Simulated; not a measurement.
# What other settings do to the phonons of CsI (Pm-3m)

Which inputs matter for the phonons of CsI (Pm-3m), and which break the run?

Calculated with an electronic-structure code; DFT PBEsol, scalar-relativistic, plane waves, PAW.

## Step 1: The structure

It takes space group Pm-3m (No. 221, cubic). Conventional cell: a = 4.507 Å, b = 4.507 Å, c = 4.507 Å, α = 90.00°, β = 90.00°, γ = 90.00°. Nearest to Cs lie 8 I at 3.90 Å. Nearest to I lie 8 Cs at 3.90 Å. Farther neighbours and most contacts between anions are not listed.

## Step 2: Phonons on a q mesh

The cell comes from relaxations at this level that are not shown. Stability and thermal properties need the whole zone. Linear response on a 2×2×2 q mesh gives force constants as far as a supercell of that size would.

input.yaml

```yaml
crystal:
  lattice:
    - [4.5070982823, 0.0, 0.0]
    - [0.0, 4.5070982823, 0.0]
    - [0.0, 0.0, 4.5070982823]
  atoms:
    - { symbol: Cs, position: [0.0, 0.0, 0.0] }
    - { symbol: I, position: [0.5, 0.5, 0.5] }
kpoints:
  mp_grid: { grid: [6, 6, 6] }
hamiltonian:
  xc: pbesol
scf:
  occupations: { method: fixed }
output:
  eigenvalues: true
phonons:
  method: dfpt
  dielectric: true
  rigid_motions: translations
  raman: true
  qmesh: [2, 2, 2]
  temperatures: { t_max: 1000, t_step: 50 }
  qpath:
    path:
      - [[0.0, 0.0, 0.0], [0.0, 0.5, 0.0], [0.5, 0.5, 0.0], [0.0, 0.0, 0.0], [0.5, 0.5, 0.5], [0.0, 0.5, 0.0]]
      - [[0.5, 0.5, 0.5], [0.5, 0.5, 0.0]]
    npoints: 10
```

Launch:

```
dft run input.yaml --threads 4 --pin off --max-ram 7168MiB --backend cpu --events-out ev --progress --plain --runs-dir out
```

Numbers of over 12 decimals in the logs are rounded to 6 here.

Output:

```text
Engine: dft, x86_64-unknown-linux-gnu
Pseudopotentials: kind: paw
Pseudopotential: Cs, paw, valence charge 9, recommended cutoff 420 eV (normal), Cs.paw
Pseudopotential: I, paw, valence charge 17, recommended cutoff 420 eV (normal), I.paw
Functional definition: PBEsol
  exchange = pbesol_x
  correlation = pbesol_c
Crystal: 2 atoms, lattice volume = 91.557 Å³
Basis set: ecut = 420 eV, 1791 PW (Γ), exchange–correlation on 64×64×64 points (8 copies of the dense FFT grid, shifted against one another)
Bands: 17, of which v1, the nominal top of the filled ones, is band 13 counted from 1 (12 counted from 0)
Symmetry: 48 space group operations
k-points: 40 of 216 (irreducible under 8 space group operations, time reversal used)
Non-local potential: Cs, projectors of the file, l = 0: 3, l = 1: 2, l = 2: 2, l = 3: 2
Non-local potential: I, projectors of the file, l = 0: 2, l = 1: 2, l = 2: 2, l = 3: 2
PAW form: soft (Blöchl's): semilocal exchange-correlation on the pseudo side does not see the compensation charge
PAW frozen core: Cs, regenerated for the run's functional, and the local potential with it (the file was generated under x = pbe(κ = 0.804, μ = 0.219515), c = pbe(β = 0.066725))
PAW frozen core: I, regenerated for the run's functional, and the local potential with it (the file was generated under x = pbe(κ = 0.804, μ = 0.219515), c = pbe(β = 0.066725))
PAW one-centre angular grid: Cs, 194 points (default); XC on 64 Gauss nodes
PAW one-centre angular grid: I, 590 points (default); XC on 64 Gauss nodes
Initial density: superposition of atomic densities (neutral atoms: chi_scale 0, normalization atom), corrected by the library's trained network
Initial wavefunctions: pseudopotential atomic-orbital guess
Functional: x = pbesol(κ = 0.804, μ = 0.123457), c = pbesol(β = 0.046)
SCF iter   1: F=—  HF=-13021.172272 eV  |F-HF|=—  |Δ(HF+E_count)|=         —  Δρ=1.66e-3  dr2=3.14e-3  ethr=1.77e-3  ⟨swp⟩=6.0  Hψ=3215  notcnv=0  defer=69
preconditioner: auto → Resta (q_TF=auto, 2.212 Å⁻¹)  ε∞=2.8  [insulator: Δε(μ)=3.835 eV  Ē_g=10.818 eV  n_scr=18 (ndim 8)  ℏωp=14.5 eV  f_vac=0.008  ε∞_Penn≈2.8]
SCF iter   2: F=—  HF=-13021.172373 eV  |F-HF|=—  |Δ(HF+E_count)|=   1.00e-4  Δρ=9.03e-4  dr2=8.27e-4  ethr=1.21e-5  ⟨swp⟩=3.1  Hψ=1495  notcnv=0  defer=76
SCF iter   3: F=—  HF=-13021.172808 eV  |F-HF|=—  |Δ(HF+E_count)|=   4.35e-4  Δρ=1.97e-4  dr2=3.84e-5  ethr=3.18e-6  ⟨swp⟩=2.0  Hψ=1047  notcnv=0  defer=75
SCF iter   4: F=—  HF=-13021.172856 eV  |F-HF|=—  |Δ(HF+E_count)|=   4.83e-5  Δρ=2.36e-5  dr2=4.93e-7  ethr=1.48e-7  ⟨swp⟩=2.0  Hψ=990  notcnv=0  defer=75
SCF iter   5: F=—  HF=-13021.172855 eV  |F-HF|=—  |Δ(HF+E_count)|=   7.32e-7  Δρ=6.20e-6  dr2=3.67e-8  ethr=1.89e-9  ⟨swp⟩=2.0  Hψ=1200  notcnv=0  defer=67
SCF iter   6: F=—  HF=-13021.172855 eV  |F-HF|=—  |Δ(HF+E_count)|=   1.69e-8  Δρ=1.27e-6  dr2=1.90e-9  ethr=1.41e-10  ⟨swp⟩=2.0  Hψ=1200  notcnv=0  defer=67
SCF iter   7: F=-13021.172855 eV  HF=-13021.172855 eV  |F-HF|=2.55e-11  |Δ(HF+E_count)|=   1.32e-9  Δρ=1.92e-7  dr2=4.18e-11  ethr=1.00e-12  ⟨swp⟩=9.8  Hψ=5220  notcnv=0
SCF 1 converged in 7 iterations: F = -13021.172855 eV  dr2 = 4.18e-11
  greatest PAW one-centre occupation: 0.999 electrons in one spin orbital (limit 2), on the I atom at site 1 (counted from 0), in its partial waves of l = 2
DFPT response loops at Γ: preconditioner auto → none (the input reference at scf.mixing.eps_inf says where Resta's filter doesn't serve); β = 0.50; Broyden in place of MSR1
── the response to a field inside a basis, on 8×8×8 k-points: an SCF that follows is theirs, and a resumed run solves both again ──
Bands: 14, of which v1, the nominal top of the filled ones, is band 13 counted from 1 (12 counted from 0)
k-points: 20
Initial density: handed on by an earlier stage of this run
Initial wavefunctions: pseudopotential atomic-orbital guess (no wavefunctions were taken with the density)
Eigensolver: Dense (20 Hₖ)
SCF iter   1: F=—  HF=-13021.170997 eV  |F-HF|=—  |Δ(HF+E_count)|=         —  Δρ=5.31e-5  dr2=4.63e-7  ethr=1.00e-1
preconditioner: auto → Resta (q_TF=auto, 2.212 Å⁻¹)  ε∞=3.1  [insulator: Δε(μ)=4.226 eV  Ē_g=9.946 eV  n_scr=18 (ndim 8)  ℏωp=14.5 eV  f_vac=0.007  ε∞_Penn≈3.1]
SCF iter   2: F=—  HF=-13021.170998 eV  |F-HF|=—  |Δ(HF+E_count)|=   7.85e-7  Δρ=2.68e-5  dr2=1.25e-7  ethr=1.78e-9
SCF iter   3: F=—  HF=-13021.170998 eV  |F-HF|=—  |Δ(HF+E_count)|=   3.69e-7  Δρ=4.46e-6  dr2=6.41e-9  ethr=4.80e-10
SCF iter   4: F=—  HF=-13021.170998 eV  |F-HF|=—  |Δ(HF+E_count)|=   1.17e-8  Δρ=4.59e-7  dr2=3.48e-10  ethr=2.46e-11
SCF iter   5: F=-13021.170998 eV  HF=-13021.170998 eV  |F-HF|=2.18e-11  |Δ(HF+E_count)|=  2.26e-10  Δρ=1.12e-7  dr2=1.57e-11  ethr=1.34e-12
SCF 1 converged in 5 iterations: F = -13021.170998 eV  dr2 = 1.57e-11
DFPT response loops at Γ: mixed as the last ones told, above
DFPT response loops at Γ: mixed as the last ones told, above
NSCF: frozen V_eff on 20 k-points
NSCF: frozen V_eff on 128 k-points
DFPT response loops at q = (0, 0, -0.5) (fractional): preconditioner auto → Resta (q_TF=auto, 2.212 Å⁻¹)  ε∞=4.0 (no band partly filled); β = 1.00, the filter's whole step (`scf.mixing.beta` (0.50) is not read by the response loops at its default; to damp them type it under 1.00, their step now; it binds the ground state too); Broyden in place of MSR1
NSCF: frozen V_eff on 128 k-points
DFPT response loops at q = (0, -0.5, -0.5) (fractional): mixed as the last ones told, above
NSCF: frozen V_eff on 80 k-points
DFPT response loops at q = (-0.5, -0.5, -0.5) (fractional): preconditioner auto → none (the input reference at scf.mixing.eps_inf says where Resta's filter doesn't serve); β = 0.50; Broyden in place of MSR1
SCF converged after 7 iterations
Free energy (F): -13021.172855 eV
Harris-Foulkes:  -13021.172855 eV  (|F-HF|=2.55e-11)
Internal energy: -13021.172855 eV  (E = F + TS)
E sigma→0 (E₀):  -13021.172855 eV
Fermi energy:    4.228317 eV
--- Per-component energies (eV) ---
  E_band       = -427.843141
  E_kinetic    = 332.272380
  E_local      = -2405.713504  (includes V_loc(G=0)·N_el)
  E_nonlocal   = -57.073440
  E_hartree    = 1199.084381
  E_xc         = -300.492938
  E_vxc        = -255.442478  (∫ρ·V_xc dr)
  E_paw        = -9720.812733  (= ΣΔE_a)
  E_vpaw       = -440.055137  (= ΣTr[D̂ρ^β])
  E_aug_tail   = 0.000014  (compensation charges beyond the density's cutoff)
  E_ewald      = -2068.993318
  E_core_change = 0.556302  (= ΣΔE_core)
  E_smearing   = -0.000000  (= −TS)
  E_closure    = 0.000000  (closes the sum)
  Σ components = -13021.172855   (vs F -13021.172855, Δ=0.00e0)
--- Band table (eV; the first three rows and the last of 40) ---
  k-point 0: bands = [... 9 lower, -2.7445, 4.1492, 4.1492, 4.1492, 8.0736, 8.2611, 8.2611, 12.0810]
  k-point 1: bands = [... 9 lower, -2.7254, 3.6279, 4.1045, 4.1045, 8.4325, 8.6494, 8.9515, 11.9713]
  k-point 2: bands = [... 9 lower, -2.6866, 2.8565, 4.0121, 4.0121, 8.9096, 9.8646, 10.3505, 11.6081]
  k-point 39: bands = [... 9 lower, -3.0317, 2.8016, 2.8016, 2.8016, 11.4279, 11.4279, 11.4279, 12.2418]
--- Phonons (Γ-DFPT): 2 representative perturbations + reference, on 40 of 216 k-points (Σ response iterations 5) ---
  k mesh reduced under 8 symmetry operations, with k and −k counted as one. Each operation leaves every solved perturbation unchanged. A smaller set is not considered because the run solves the response to a homogeneous field
  ASR residual: 5.420e-5 → 0.000e0 eV/Å²; symmetrization residual: 4.463e-5 eV/Å²
  ASR residual per site (eV/Å²): 1.94e-5 5.42e-5
  Γ frequencies (cm⁻¹): 0.00 0.00 0.00 58.32 58.32 58.32
  ε∞ (high-frequency dielectric tensor):
        3.498227     0.000000     0.000000
        0.000000     3.498227     0.000000
        0.000000     0.000000     3.498227
  ε⁰ (static dielectric tensor: ions relaxed, cell fixed):
        7.756386     0.000000     0.000000
        0.000000     7.756386     0.000000
        0.000000     0.000000     7.756386
  ε⁰ − ε∞ (ionic part):
        4.258158     0.000000     0.000000
        0.000000     4.258158     0.000000
        0.000000     0.000000     4.258158
  softest optical mode at Γ: 58.32 cm⁻¹; the repairs (sum rule, projections) moved no ω² at Γ by more than (0.83 cm⁻¹)²
  Born effective charges Z* (e; rows j = field, columns β = displacement):
    site 0:
         1.32264    0.00000    0.00000
         0.00000    1.32264    0.00000
         0.00000    0.00000    1.32264
    site 1:
        -1.32264   -0.00000    0.00000
        -0.00000   -1.32264    0.00000
         0.00000    0.00000   -1.32264
  Z* charge neutrality: 3.311e-4 e pre-enforcement
  solved inside a basis spanned on kpoints, on 8×8×8 k-points transformed towards the longest dipole: ε∞ is read to err by 8.1e-3, Z* by 1.8e-2 e (field_mesh: kpoints solves on kpoints); Z* is corrected for what the basis lacks
  Raman tensors (in the event stream and the table raman_tensors.tsv): an entry may err by 7.4e-4 Å², one of the second-order susceptibility by 3.5e-20 pm/V (basis, points and sum rule); their sum over the sites missed zero by 6.353e-21 Å² ahead of its enforcement
  optical modes at Γ without the LO–TO term, one row a degenerate level:
      ω (cm⁻¹)  modes    IR ((D/Å)²/amu)  static Raman (Å⁴/amu)  depolarisation
         58.32      3             1.8651                 0.0000               —
  optical modes at Γ + LO–TO along q̂ = [1.0000, 0.0000, 0.0000]:
      ω (cm⁻¹)  modes    IR ((D/Å)²/amu)  static Raman (Å⁴/amu)  depolarisation
         58.32      2             1.2434                 0.0000               —
         86.84      1             0.6217                 0.0000               —
  optical modes at Γ + LO–TO along q̂ = [0.0000, 1.0000, 0.0000]:
      ω (cm⁻¹)  modes    IR ((D/Å)²/amu)  static Raman (Å⁴/amu)  depolarisation
         58.32      2             1.2434                 0.0000               —
         86.84      1             0.6217                 0.0000               —
  optical modes at Γ + LO–TO along q̂ = [0.0000, 0.0000, 1.0000]:
      ω (cm⁻¹)  modes    IR ((D/Å)²/amu)  static Raman (Å⁴/amu)  depolarisation
         58.32      2             1.2434                 0.0000               —
         86.84      1             0.6217                 0.0000               —
--- Phonons (arbitrary-q DFPT): 4 irreducible q on the 2×2×2 mesh ---
  q = [0.0000, 0.0000, 0.0000] (star 1, of the zone-centre solve; hermiticity 1.10e-4, symmetrization 5.24e-12): -0.00 0.00 0.00 58.32 58.32 58.32
  q = [0.0000, 0.0000, -0.5000] (star 3, 4 solved perturbations in 208 linear systems a pass and spin channel, the states on 64 of 216 k-point pairs; hermiticity 3.59e-9, symmetrization 2.00e-9): 38.26 38.26 43.89 43.89 67.27 68.34
  q = [0.0000, -0.5000, -0.5000] (star 3, 4 solved perturbations in 208 linear systems a pass and spin channel, the states on 64 of 216 k-point pairs; hermiticity 2.96e-5, symmetrization 1.01e-9): 35.68 40.26 40.66 40.66 66.73 66.73
  q = [-0.5000, -0.5000, -0.5000] (star 1, 2 solved perturbations on 40 of 216 k-point pairs; hermiticity 5.91e-13, symmetrization 5.66e-12): 51.86 51.86 51.86 58.63 58.63 58.63
  sum rule: each row above includes the acoustic sum rule's correction from the zone centre's row sums; it moved no ω² by more than (0.34 cm⁻¹)²
  mesh force constants: q→R imaginary residual 1.59e-17; ASR residual 5.420e-5 → 0.000e0 eV/Å²; symmetrization residual 8.882e-16 eV/Å²
  interpolated dispersion: 63 rows × 6 modes
  density of states and harmonic sums: on the 14×14×14 q-mesh, interpolated from the force constants of a 2×2×2 supercell (with the dipole–dipole term)
  largest difference from the sums on the solved wave vectors: F 1.06e-1 eV, S 1.38e-4 and C_V 3.22e-5 eV/K
  zero-point energy: 0.018384 eV/cell   skipped modes (ω ≤ 0): 3   left out of the sums: 1.82e-4 of the cell's modes: C_V's classical limit lies that fraction below 3 k_B per atom; for a crystal, a wire or a layer, F and S can be off by more, and a phonons.interpolated_qmesh denser along its periods is the remedy for the sampling
```

It took 1.9 min on 4 threads of Intel Xeon 6975P-C (Granite Rapids), shared host; peak memory 0.93 GiB; 5 min of CPU time.

Numbers from this step:

```
gap on the k-mesh                                       : 3.845 eV
volume per atom                                         : 45.78 Å³
sum-rule residual before enforcement                    : 5.42e-5 eV/Å²
miss of the charge sum rule                             : 3.31e-4 e
estimated error of the dielectric tensor                : 0.008105
estimated error of the Born charges                     : 0.01769 e
lowest frequency on the path                            : 0 cm⁻¹
point group                                             : m-3m
highest frequency on the path or at a solved wavevector : 86.8 cm⁻¹
mean frequency                                          : 49.4 cm⁻¹
Debye temperature (second moment)                       : 95 K
logarithmic mean frequency                              : 47.3 cm⁻¹
highest optical mode at the zone centre (no LO-TO term) : 58.32 cm⁻¹
lowest optical zone-centre mode                         : 58.32 cm⁻¹
mean high-frequency dielectric constant                 : 3.498
largest Born charge (third of the trace)                : 1.323 e
```

Frequencies (cm⁻¹) solved at each irreducible wavevector; negative means imaginary. Frequencies by wavevector, by row:

| q in reciprocal lattice units | star | mode 1 | mode 2 | mode 3 | mode 4 | mode 5 | mode 6 |
| --- | --- | --- | --- | --- | --- | --- | --- |
| 0 0 0 | 1 | 0 | 0 | 0 | 58.3 | 58.3 | 58.3 |
| 0 0 -0.5 | 3 | 38.3 | 38.3 | 43.9 | 43.9 | 67.3 | 68.3 |
| 0 -0.5 -0.5 | 3 | 35.7 | 40.3 | 40.7 | 40.7 | 66.7 | 66.7 |
| -0.5 -0.5 -0.5 | 1 | 51.9 | 51.9 | 51.9 | 58.6 | 58.6 | 58.6 |

Symmetry leaves 4 wavevectors to solve. The lowest mode among them, the acoustic zeros apart, lies at q = (0, -0.5, -0.5) and is real, 35.7 cm⁻¹.

(Continued in part 2 of 3.)

[Logs are printed without paths, hosts, clocks, repeated set-up lines and the standing remarks that a program may print on its own settings, such as how far it seeks lower states.]

[Hosts, paths, dates, database ids (printed as entryN), source tags and the programs' standing remarks are cut or masked in the printed files.]
